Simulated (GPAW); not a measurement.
# Monolayer T-SnS2, strain -2 %: surface electronic structure, part 2 of 3

Wanted: the bands by layer, the work function or ionisation potential, and valence spectra of monolayer T-SnS2, strain -2 %. Spin–orbit coupling is left out of the bands unless a step names it.

GPAW 26.7.0; DFT, PBEsol, PAW datasets of GPAW, plane waves, scalar-relativistic.

So far, gap on the k-mesh (eV): step 2 (relaxing the atoms) 1.49.

## (3) Bands by layer

The main run: bands along the zone's path, the DOS and the planar potential.

run.py reads:

```python
import json
import numpy as np
from ase import Atoms
from ase.parallel import paropen
from gpaw import GPAW, PW, FermiDirac, Mixer, MixerDif, setup_paths

setup_paths.insert(0, '.')
atoms = Atoms(['S', 'Sn', 'S'],
              cell=[[3.56622, 0.0, 0.0], [-1.78311, 3.088437, 0.0], [0.0, 0.0, 17.934]],
              scaled_positions=[[0.333333, 0.666667, 0.583608], [0.0, 0.0, 0.5], [0.666667, 0.333333, 0.416392]],
              pbc=(True, True, True))
params = dict(mode=PW(420),
              xc='PBEsol',
              kpts={'size': (12, 12, 1), 'gamma': True},
              occupations=FermiDirac(0.02),
              nbands=-8,
              maxiter=200,
              txt='gs.txt',
              mixer=Mixer(0.05, 8, 80))
atoms.calc = calc = GPAW(**params)
atoms.get_potential_energy()
ef = calc.get_fermi_level()
nk, ns = len(calc.get_ibz_k_points()), calc.get_number_of_spins()
out = dict(free=atoms.get_potential_energy(force_consistent=True), ef=ef, nel=calc.get_number_of_electrons(), cell=atoms.cell[:], frac=atoms.get_scaled_positions(wrap=False),
           eig=[[calc.get_eigenvalues(k, s) for k in range(nk)] for s in range(ns)], forces=atoms.get_forces(apply_constraint=False))
out['v'] = calc.get_electrostatic_potential().mean(axis=(0, 1))
out['site_potential'] = calc.get_atomic_electrostatic_potentials()
dos = calc.dos(shift_fermi_level=False)
e = ef + np.arange(-30, 12, 0.05)
out['e'], out['dos'] = e - ef, dos.raw_dos(e, width=0.12)
kpts = [[0.333333, 0.333333, 0.0], [0.316667, 0.316667, 0.0], [0.3, 0.3, 0.0], [0.283333, 0.283333, 0.0], ..., [0.35, 0.3, 0.0]]  # list cut here
bands = calc.fixed_density(kpts=kpts, symmetry='off', txt='bands.txt', convergence={'bands': -2})
out['band_e'] = [[bands.get_eigenvalues(k, s) for k in range(len(kpts))] for s in range(ns)]
bands.write('bands.gpw', mode='all')
with paropen('out.json', 'w') as f:
    json.dump(out, f, default=lambda a: a.tolist())
```

The run is started by

```
gpaw-setup -f PBEsol S > setup.log
gpaw-setup -f PBEsol Sn > setup.log
OMP_NUM_THREADS=1 mpirun -n 2 gpaw python run.py > run.log
```

Numbers of over 12 decimals in the logs are rounded to 6 here.

What it wrote:

```text
__  _  _
 | _ |_)|_||  |
 |__||  | ||/\| - 26.7.0

units:  Angstrom and eV
cores:  2
OpenMP: True

Versions:

Paths:
        _gpaw.cpython-312-x86_64-linux-gnu.so

Git-hashes:

OMP_NUM_THREADS: 1

Environment variables:
  GPAW_CPUPY:          False
  GPAW_DEBUG:          False
  GPAW_MPI_BACKEND:    cgpaw
  GPAW_MPI_OPTIONS:    None
  GPAW_NO_C_EXTENSION: False
  GPAW_NO_GPU_MPI:     False
  GPAW_TRACE:          False
  GPAW_USE_GPUS:       False

Input parameters:
  mode=PW(ecut=420.0),
  kpts=MonkhorstPack(size=(12, 12, 1), gamma=True),
  maxiter=200,
  mixer=Pulay(name='pulay', nmaxold=8, beta=0.05, weight=80, sigma=0.015, g_ss=None),
  nbands=-8,
  occupations=Occupations(name='fermi-dirac', width=0.02, fixmagmom=False),
  xc=XC(name='PBEsol')

Diagonalizing LCAO Hamiltonian
Converting LCAO to pw mode

         S

       Sn
            S

Atoms  # Å, Bohr magnetons
|   | symbol |         x |        y |         z |    initial magnetic moments |
|---|--------|-----------|----------|-----------|-----------------------------|
| 0 |      S | -0.000002 | 2.058959 | 10.466426 | ( 0.0000,  0.0000,  0.0000) |
| 1 |     Sn |  0.000000 | 0.000000 |  8.967000 | ( 0.0000,  0.0000,  0.0000) |
| 2 |      S |  1.783112 | 1.029478 |  7.467574 | ( 0.0000,  0.0000,  0.0000) |

Unit cell  # Å
| periodic |         x |        y |         z |   lengths |     angles |
|----------|-----------|----------|-----------|-----------|------------|
|      yes |  3.566220 | 0.000000 |  0.000000 |  3.566220 |  90.000000 |
|      yes | -1.783110 | 3.088437 |  0.000000 |  3.566220 |  90.000000 |
|      yes |  0.000000 | 0.000000 | 17.934000 | 17.934000 | 120.000001 |

Number of symmetries: 2
Symmetry operations  # r_c * U_cc + t_c -> r_c
|   | kind |            matrix            |
|---|------|------------------------------|
| 0 |  E   |  1, 0, 0,  0, 1, 0,  0, 0, 1 |
| 1 |  i   | -1, 0, 0,  0,-1, 0,  0, 0,-1 |

BZ-sampling:
  Number of BZ points: 144
  Number of IBZ points: 74

  Monkhorst-Pack size: [12, 12, 1]
  Monkhorst-Pack shift: [0.041667, 0.041667, 0.0]

K-points  # in reciprocal-cell coordinates
|     |                                coordinates |     weight |
|-----|--------------------------------------------|------------|
|   0 | ( -0.00000000,  -0.00000000,   0.00000000) | 0.00694444 |
|   1 | ( -0.00000000,   0.08333333,   0.00000000) | 0.01388889 |
|   2 | ( -0.00000000,   0.16666667,   0.00000000) | 0.01388889 |
|   3 | ( -0.00000000,   0.25000000,   0.00000000) | 0.01388889 |
|   4 | ( -0.00000000,   0.33333333,   0.00000000) | 0.01388889 |
|   5 | ( -0.00000000,   0.41666667,   0.00000000) | 0.01388889 |
|   6 | ( -0.00000000,   0.50000000,   0.00000000) | 0.00694444 |
|   7 | (  0.08333333,  -0.41666667,   0.00000000) | 0.01388889 |
|   8 | (  0.08333333,  -0.33333333,   0.00000000) | 0.01388889 |
|   9 | (  0.08333333,  -0.25000000,   0.00000000) | 0.01388889 |
| ... |                                            |            |
|  73 | (  0.50000000,   0.50000000,   0.00000000) | 0.00694444 |

Plane wave coefficients: 3900
Cutoff: 420.0 eV

Spin-components: 1 (collinear spins)
Bands:           21
Projectors:      16
Spin-degeneracy: 2
Datatype:        complex128

  Storage: CPU
  Wave functions: 94_706_976 bytes (47_353_488 per core)
  Projectors: 103_726_688 bytes (51_863_344 per core)

Parallelization:
  kpt:    2
  domain: 1
  band:   1

Density:
  Valence electrons: 26.0
  Components: 1
  Grid points: [18 18 90]
  Charge: 0.0  # |e|

Potential:
  Grid points: [18 18 90]

species:
  S:
    name:    Sulfur
    Z:       16.0
    valence: 6
    core:    10
    charge:  0.0  # [|e|]
    compensation charges:
      type: gauss
      rc: 0.24  # [Å]
      lmax: 2
    cutoffs:
      filter: 1.77  # [Å]
      core: 1.66  # [Å]
    projectors
    | kind |    occ | energy [eV] | rcut [Å] |
    |------|--------|-------------|----------|
    |   3s |  2.000 |     -17.192 |    0.974 |
    |   3p |  4.000 |      -6.978 |    0.979 |
    |    s |        |      10.020 |    0.974 |
    |    p |        |      20.234 |    0.979 |
    |    d |        |       0.000 |    0.900 |

    Using partial waves for S as LCAO basis

  Sn:
    name:    Tin
    Z:       50.0
    valence: 14
    core:    36
    charge:  0.0  # [|e|]
    compensation charges:
      type: gauss
      rc: 0.38  # [Å]
      lmax: 2
    cutoffs:
      filter: 2.23  # [Å]
      core: 2.35  # [Å]
    projectors
    | kind |    occ | energy [eV] | rcut [Å] |
    |------|--------|-------------|----------|
    |   5s |  2.000 |     -10.584 |    1.201 |
    |   5p |  2.000 |      -3.711 |    1.270 |
    |   4d | 10.000 |     -25.798 |    1.185 |
    |    s |        |      16.628 |    1.201 |
    |    p |        |      23.501 |    1.270 |
    |    d |        |       1.413 |    1.185 |

    Using partial waves for Sn as LCAO basis

Reference energy: -189616.302005  # eV

eigensolver:
  PPCG
  Converge bands: occupied
  niter=2

density mixing:
  Pulay-Mixer
  Linear mixing parameters: 0.05
  Old densities: 8
  Fourier metric: weight=80, sigma=0.015

occupation numbers:
  Fermi-Dirac:
    width: 0.0200  # eV

poisson solver:
  ecut: 3360.0  # eV

xc functional:
  name: PBEsol with 2 nearest neighbor stencil

Initialization done in: 3.204 s

convergence criteria:
- Maximum [total energy] change in last 3 cyles: 0.0005 eV / valence electron
- Maximum integral of absolute [dens]ity change: 0.0001 electrons / valence electron
- Maximum integral of absolute [eigenst]ate change: 4e-08 eV^2 / valence electron
maximum number of iterations: 200

SCF iterations
|iter     |     time |      energy | eigst |  dens |
|---------|----------|-------------|-------|-------|
|iter:   1|          |  -14.728519 | +0.18 |       |
|iter:   2|          |  -14.660659 | -1.48 | -1.16 |
|iter:   3|          |  -14.364883 | -1.90 | -1.21 |
|iter:   4|          |  -14.332270 | -2.44 | -1.45 |
|iter:   5|          |  -14.315053 | -2.56 | -1.60 |
|iter:   6|          |  -14.324633 | -2.74 | -1.93 |
|iter:   7|          |  -14.311195 | -3.08 | -2.04 |
|iter:   8|          |  -14.311248 | -4.58 | -3.00 |
|iter:   9|          |  -14.311255c| -5.08 | -3.04 |
|iter:  10|          |  -14.311223c| -5.51 | -3.24 |
|iter:  11|          |  -14.311227c| -6.43 | -3.79 |
|iter:  12|          |  -14.311227c| -7.35 | -4.22c|
|iter:  13|          |  -14.311228c| -7.50c| -4.36c|

Converged in 13 steps
SCF loop duration: 58.808 s (4.524 s/step)
Energy contributions relative to reference atoms: (reference = -189616.302005)

Energy contributions:
  Kinetic:          23.987504
  Coulomb:         -21.660205
  Zero:              0.045595
  External:          0.000000
  Xc:              -16.684122
  Entropy:          -0.000000
  Spinorbit:         0.000000
  ----------------------------
  Free energy:     -14.311228
  Extrapolated:    -14.311228

dipole moment: (-5.939064, -10.286761, 0.000014)  # |e|*Ang

Fermi level: -1.867
Eigenvalues  # (at kpt = [-0.000, -0.000, 0.000])
| band index |      eig [eV] | occ [0-2] |
|------------|---------------|-----------|
|          0 |       -23.575 |     2.000 |
|        ... |               |           |
|          5 |       -16.671 |     2.000 |
|          6 |       -14.811 |     2.000 |
|          7 |        -8.042 |     2.000 |
|          8 |        -4.004 |     2.000 |
|          9 |        -3.216 |     2.000 |
|         10 |        -3.216 |     2.000 |
|         11 |        -2.802 |     2.000 |
|         12 |        -2.802 |     2.000 |
|         13 |        -0.071 |     0.000 |
|         14 |         1.143 |     0.000 |
|         15 |         2.786 |     0.000 |
|         16 |         2.786 |     0.000 |
|         17 |         3.442 |     0.000 |
|         18 |         3.595 |     0.000 |
|         19 |         4.484 |     0.000 |
|         20 |         5.766 |     0.000 |

Gap: 1.479 eV
Transition (v -> c):
  (s=0, k=11, n=12, [0.08, -0.08, 0.00]) -> (s=0, k=6, n=13, [-0.00, 0.50, 0.00])
Direct/indirect transitions are different
Direct gap: 1.822 eV
Transition at: (s=0, k=73, n=12, [0.50, 0.50, 0.00])

Forces  # eV/Ang
|        x |        y |        z |
|----------|----------|----------|
|  0.00002 | -0.00002 |  0.01728 |  # S    0
|  0.00000 |  0.00000 |  0.00000 |  # Sn   1
| -0.00002 |  0.00002 | -0.01728 |  # S    2

Force computation time: 0.306  # s

timing:  # [seconds]
  Total:  103.538  # ━━━━━━━━━━━━━━━━━━━━━━━━━━━━━━━━━━━━━━━━━━━━━━━━━━━━━━━━
  Init:     2.713  # ━╸
  SCF:     58.808  # ━━━━━━━━━━━━━━━━━━━━━━━━━━━━━━━━
  Forces:   0.306  #

Max RSS: 348.574  # MiB
```

The job ended after 1.8 min (2 MPI ranks of Intel Xeon at 2.80GHz (Skylake/Cascade Lake), shared host).

This step gave:

- free energy: -14.31 eV
- Fermi energy: -1.867 eV
- gap on the k-mesh: 1.479 eV
- ionisation potential, upper face: 6.572 eV
- upper vacuum level less the lowest empty level (Kohn–Sham affinity): 5.093 eV
- ionisation potential, lower face: 6.572 eV

A(k,E), total over k along the path and E. Zero: valence-band maximum.

Ten even steps from '_' (0.02 eV⁻¹) to '@' (3.74 eV⁻¹), each cell a mean:
```
##**==::::==****::--==++****++++==::::------==++++::++######
____..::::....::****==::::::--::..::::::....____..--..______
__________________::--______------......::------::__________
______________________------..______________________________
____________..::----..______..::::__________________________
::::--------::..____::------::..::--::________________..::::
....________________________________..--..________::--::....
________________________________________::--------::________
____________________________________________________________
________________________....________________________________
________........::++##%%@@%%++------------------::__________
++====------++##**--==##**####**::----==========++##**++++++
::--------==++==--**%%==--==**##@@++::______________..::::::
________::--..__--==__________::..==**==--::....____________
____..--..__..====______________--....--==****####++--..____
..----..::--++--__________________--..____________::------..
##++==------..______________________::::____________..--++##
--====--::____________________________..--::________::--==--
__________________________________________::--------::______
____________..----------------------::______________________
________..--::______________________..--..__________________
____..--::______________________________::--..______________
```
Columns: k along the path (Å⁻¹) from 0 to 2.78; rows upwards: E (eV) from -6.82 to 5.97.

A(k,E), top over k along the path and E. Zero: valence-band maximum.

Values in eV⁻¹, 12 rows by 16 columns, each cell a mean:
```
0.39 0.30 0.30 0.44 0.46 0.37 0.35 0.36 0.32 0.22 0.26 0.29 0.39 0.33 0.41 0.40
0.01 0.02 0.02 0.02 0.06 0.21 0.16 0.21 0.21 0.17 0.18 0.22 0.23 0.10 0.02 0.01
0.04 0.06 0.14 0.21 0.21 0.20 0.14 0.17 0.21 0.10 0.02 0.01 0.02 0.01 0.02 0.04
0.24 0.22 0.12 0.03 0.02 0.04 0.14 0.08 0.03 0.13 0.21 0.09 0.03 0.16 0.25 0.24
0.01 0.01 0.01 0.01 0.02 0.02 0.03 0.03 0.02 0.02 0.03 0.15 0.21 0.09 0.02 0.01
0.03 0.06 0.10 0.09 0.23 0.55 0.76 0.58 0.35 0.33 0.32 0.30 0.26 0.10 0.04 0.03
0.57 0.54 0.51 0.70 0.70 0.77 0.71 0.85 0.81 0.43 0.32 0.35 0.39 0.54 0.58 0.58
0.04 0.12 0.32 0.19 0.41 0.16 0.05 0.07 0.26 0.44 0.50 0.46 0.46 0.30 0.08 0.04
0.30 0.36 0.26 0.43 0.11 0.01 0.01 0.01 0.05 0.22 0.08 0.08 0.08 0.23 0.41 0.30
0.48 0.35 0.24 0.05 0.02 0.02 0.02 0.02 0.02 0.04 0.22 0.21 0.11 0.16 0.30 0.48
0.02 0.02 0.02 0.14 0.23 0.24 0.25 0.25 0.24 0.21 0.05 0.06 0.16 0.11 0.03 0.02
0.01 0.08 0.17 0.08 0.02 0.01 0.01 0.01 0.01 0.03 0.17 0.15 0.05 0.04 0.03 0.01
```
Columns: k along the path (Å⁻¹) from 0 to 2.78; rows upwards: E (eV) from -6.82 to 5.97.

(Continued in part 3 of 3.)

[Logs are printed without paths, hosts, clocks, repeated set-up lines and the standing remarks that a program may print on its own settings, such as how far it seeks lower states.]

[Hosts, paths, dates, database ids (printed as entryN), source tags and the programs' standing remarks are cut or masked in the printed files.]

[Maps of the electrostatic potential energy from the unnamed code leave out the sawtooth potential of an applied field or a dipole correction, so their vacuum need not be flat; work functions include it.]
